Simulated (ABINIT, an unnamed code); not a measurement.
# Quasiparticle gap of Sr2H6Ru (Fm-3m) in ABINIT, part 3 of 3

Wanted: ground state, empty states, screening and self-energy for Sr2H6Ru (Fm-3m).

ABINIT 10.8.3; LDA and many-body steps on it, plane waves. Known limits of the many-body steps: not at the basis limit; no spin polarisation; d states lean on the start; no spin-orbit coupling; coarse k mesh.

So far. Step 4 (Empty states on the mesh, 2×2×2 mesh, 217 bands): On this mesh the gap is 2.093 eV. Step 5 (Screening, 2×2×2 mesh, 199 bands, screening to 176.9 eV): Local fields lower ε∞ by 18 %. On a Γ-centred mesh this coarse the value itself is usually too large, while a short band sum pulls it down.

## 6. Self-energy, 2×2×2 mesh, 199 bands, screening to 176.9 eV

The self-energy is evaluated for the states that the input lists, and the levels follow from it, in one-shot runs by the linearised quasiparticle equation.

This step: G0W0 on LDA, plane waves, norm-conserving pseudopotentials.

run.abi

```
acell 3*1.0 Angstrom
rprim 
  0.000000000000 3.800000000000 3.800000000000
  3.800000000000 0.000000000000 3.800000000000
  3.800000000000 3.800000000000 -0.000000000000
ntypat 3
znucl 38 1 44
natom 9
typat 1 1 2 2 2 2 2 2 3
xred 
  0.250000000000 0.250000000000 0.250000000000
  0.750000000000 0.750000000000 0.750000000000
  0.777000000000 0.223000000000 0.223000000000
  0.223000000000 0.777000000000 0.223000000000
  0.223000000000 0.777000000000 0.777000000000
  0.777000000000 0.223000000000 0.777000000000
  0.223000000000 0.223000000000 0.777000000000
  0.777000000000 0.777000000000 0.223000000000
  0.000000000000 0.000000000000 0.000000000000
pp_dirpath "pseudos"
pseudos "Sr.upf, H.upf, Ru.upf"
ecut 40
ngkpt 2 2 2
nshiftk 1
shiftk 0 0 0
kptopt 1
chksymbreak 0
istwfk *1
occopt 1
irdwfk 1
optdriver 4
nband 199
gwcalctyp 0
ecutsigx 40
symsigma 1
nkptgw 2
kptgw 
  0.0000000000 0.0000000000 0.0000000000
  0.5000000000 0.5000000000 0.0000000000
bdgw 
  19 23
  20 23
ecuteps 6.5
irdscr 1
ppmodel 1
indata_prefix "in"
outdata_prefix "out"
tmpdata_prefix "tmp"
```

On the command line:

```sh
$ OMP_NUM_THREADS=1 mpirun -n 4 abinit run.abi > log
```

Numbers of over 12 decimals in the logs are rounded to 6 here.

What it wrote:

```text
.Version 10.8.3 of ABINIT. v10.8.2 released Aug 2026.

 Symmetries : space group Fm -3 m (#225); Bravais cF (face-center cubic)
[... echo of the input left out ...]
== DATASET  1 ==================================================================
-   mpi_nproc: 4, omp_nthreads: 1 (-1 if OMP is not activated)

--- !DatasetInfo
iteration_state: {dtset: 1, }
dimensions: {natom: 9, nkpt: 3, mband: 199, nsppol: 1, nspinor: 1, nspden: 1, mpw: 8952, }
cutoff_energies: {ecut:  40.0, pawecutdg:  -1.0, }
electrons: {nelect:   4.20000000E+01, charge:   0.00000000E+00, occopt:   1.00000000E+00, tsmear:   1.00000000E-02, }

 SIGMA: Calculation of the GW corrections

 Based on a program developped by R.W. Godby, V. Olevano, G. Onida, and L. Reining.
 Incorporated in ABINIT by V. Olevano, G.-M. Rignanese, and M. Torrent.
.Using double precision arithmetic ; gwpc =  8

[... cell and pseudopotentials left out ...]
--------------------------------------------------------------------------------

 ==== K-mesh for the wavefunctions ====
 Number of points in the irreducible wedge :     3
[... list of points left out ...]
 Together with 48 symmetry operations and time-reversal symmetry
 yields     8 points in the full Brillouin Zone.

 ==== Q-mesh for screening function ====
 Number of points in the irreducible wedge :     3
[... list of points left out ...]
 Together with 48 symmetry operations and time-reversal symmetry
 yields     8 points in the full Brillouin Zone.

 vcoul_init : cutoff-mode = AUXILIARY_FUNCTION
 q-points for optical limit:   1
     1)      0.000010    0.000020    0.000030
 setmesh: FFT mesh size selected  =    60x   60x   60
          total number of points  =       216000

 Number of electrons calculated from density =   42.0000; Expected =   42.0000
 average of density, n =  0.056712
 r_s =    1.6147
 omega_plasma =   22.9716 [eV]

 === KS Band Gaps ===
  >>>> For spin  1
   Minimum direct gap =   2.1537 [eV], located at k-point      :   0.5000  0.5000  0.0000
   Fundamental gap    =   2.0934 [eV], Top of valence bands at :   0.0000  0.0000  0.0000
                                       Bottom of conduction at :   0.5000  0.5000  0.0000
 SIGMA fundamental parameters:
 PLASMON POLE MODEL  1
 number of plane-waves for SigmaX                 8873
 number of plane-waves for SigmaC and W            561
 number of plane-waves for wavefunctions          8873
 number of bands                                   199
 number of independent spin polarizations            1
 number of spinorial components                      1
 number of k-points in IBZ                           3
 number of q-points in IBZ                           3
 number of symmetry operations                      48
 number of k-points in BZ                            8
 number of q-points in BZ                            8
 number of frequencies for dSigma/dE                 9
 frequency step for dSigma/dE [eV]                0.25
 number of omega for Sigma on real axis              0
 max omega for Sigma on real axis  [eV]           0.00
 zcut for avoiding poles [eV]                     0.10

 EPSILON^-1 parameters (SCR file):
 dimension of the eps^-1 matrix on file            561
 dimension of the eps^-1 matrix used               561
 number of plane-waves for wavefunctions          8873
 number of bands                                   199
 number of q-points in IBZ                           3
 number of frequencies                               2
 number of real frequencies                          1
 number of imag frequencies                          1

 matrix elements of self-energy operator (all in [eV])

 Perturbative Calculation

--- !SelfEnergy_ee
iteration_state: {dtset: 1, }
kpoint     : [   0.000,    0.000,    0.000, ]
spin       : 1
KS_gap     :    3.716
QP_gap     :    5.157
Delta_QP_KS:    1.441
data: !SigmaeeData |
     Band     E0 <VxcDFT>   SigX SigC(E0)      Z dSigC/dE  Sig(E)    E-E0       E
       19   4.731 -18.587 -21.930   3.410   0.772  -0.295 -18.536   0.052   4.782
       20   4.731 -18.587 -21.930   3.410   0.772  -0.295 -18.536   0.052   4.782
       21   4.731 -18.587 -21.930   3.410   0.772  -0.295 -18.536   0.052   4.782
       22   8.447 -13.841  -8.131  -3.886   0.818  -0.222 -12.348   1.492   9.939
       23   8.447 -13.841  -8.131  -3.886   0.818  -0.222 -12.348   1.492   9.939

--- !SelfEnergy_ee
iteration_state: {dtset: 1, }
kpoint     : [   0.500,    0.500,    0.000, ]
spin       : 1
KS_gap     :    2.154
QP_gap     :    3.330
Delta_QP_KS:    1.176
data: !SigmaeeData |
     Band     E0 <VxcDFT>   SigX SigC(E0)      Z dSigC/dE  Sig(E)    E-E0       E
       20   4.670 -18.457 -21.739   3.381   0.771  -0.297 -18.381   0.076   4.746
       21   4.670 -18.457 -21.739   3.381   0.771  -0.297 -18.381   0.076   4.746
       22   6.824 -13.676  -8.905  -3.241   0.818  -0.222 -12.424   1.252   8.076
       23   8.111 -10.143  -4.778  -3.868   0.836  -0.197  -8.892   1.251   9.362

== END DATASET(S) ==============================================================
================================================================================

 -outvars: echo values of variables after computation  --------
           etotal      0.0000000000E+00
            nband         199
             nkpt           3
          spgroup         225
 [... the other variables as echoed above ...]

 Calculation completed.
```

Numbers from this step:

| Property | Result |
| --- | --- |
| G0W0 gap on the points computed | 3.294 eV |
| starting gap on the mesh | 2.093 eV |
| k of the valence top | 0, 0, 0 |
| k of the conduction bottom | 0.5, 0.5, 0 |
| Z at the valence top | 0.772 |
| Z at the conduction bottom | 0.818 |
| least direct G0W0 gap on the computed points | 3.33 eV |

The gap on the mesh goes from 2.09 eV to 3.29 eV, a correction of +1.20 eV.

Limits: finite bands, cutoff and mesh; no spin polarisation; d states lean on the start; no spin-orbit coupling; coarse k mesh. v1 is the top filled band, c1 the lowest empty one. Levels before and after the correction, in eV, zero at the valence-band top of each column:

```csv
,conduction bottom,valence top
Kohn-Sham,2.09,0.00
G0W0,3.29,0.00
```

```csv
,level,energy (eV)
Kohn-Sham,Γ v3-v1,0.000
Kohn-Sham,Γ c1-c2,3.716
Kohn-Sham,(0.5 0.5 0) v2-v1,-0.060
Kohn-Sham,(0.5 0.5 0) c1,2.093
Kohn-Sham,(0.5 0.5 0) c2,3.380
G0W0,Γ v3-v1,0.000
G0W0,Γ c1-c2,5.157
G0W0,(0.5 0.5 0) v2-v1,-0.036
G0W0,(0.5 0.5 0) c1,3.294
G0W0,(0.5 0.5 0) c2,4.580
```

## 8. What came out

```yaml
lda_gap: 2.09 eV, indirect
g0w0_gap_on_the_mesh: 3.29 eV
gw_settings: 2×2×2 mesh, 199 bands, screening to 176.9 eV, Godby-Needs plasmon pole
known_limits: not at the basis limit; no spin polarisation; d states lean on the start; no spin-orbit coupling; coarse k mesh
```

G0W0 moves the gap on the mesh from 2.09 eV to 3.29 eV (+1.20 eV), with Z of 0.77 and 0.82 at the edges. Local fields lower the RPA ε∞ on this mesh from 5.58 to 4.59; a Γ-centred mesh this coarse tends to raise both, most where the direct gap is narrow, while a short band sum lowers them. Only 2 of the mesh's irreducible points were corrected, so a valley elsewhere could overtake. The dearest step here is «empty states on the mesh». Bands and cutoff are finite, so the gap is not at the basis limit. The miss can reach some tenths of an eV and take either sign; the mesh is an error of its own. In the G0W0 run levels were corrected at 2 k points alone, so a gap called «on the mesh» is the least over those, and an edge elsewhere would be missed. The 2×2×2 mesh is coarse for this cell, which bears on the long-range parts of exchange and screening. The runs have no spin polarisation. For a closed low-spin shell that is the natural state; where a d or f shell is open it is a constraint, and the gap is then not the crystal's own. With d states at the gap, one-shot GW leans hard on its start. The many-body steps are scalar-relativistic: spin-orbit coupling is not in them.

[Paths, hosts, dates, memory and timing lines, banners, echoed tables and standing remarks are left out of the program output.]

[Logs are printed without paths, hosts, clocks, repeated set-up lines and the standing remarks that a program may print on its own settings, such as how far it seeks lower states.]

[Runs of the session that timed out or met a known fault of the program may be left out.]

[Hosts, paths, dates, database ids (printed as entryN), source tags and the programs' standing remarks are cut or masked in the printed files.]

[G0W0 gaps are taken among the corrected bands and points alone; a level outside them can change the order at an edge.]

[Where the unnamed code stands beside ABINIT at settings called matched, ABINIT's density can come from a denser mesh and the files from another edition; pairs whose starting gaps differed by over 0.03 eV were left out, so agreement reads better than it is.]
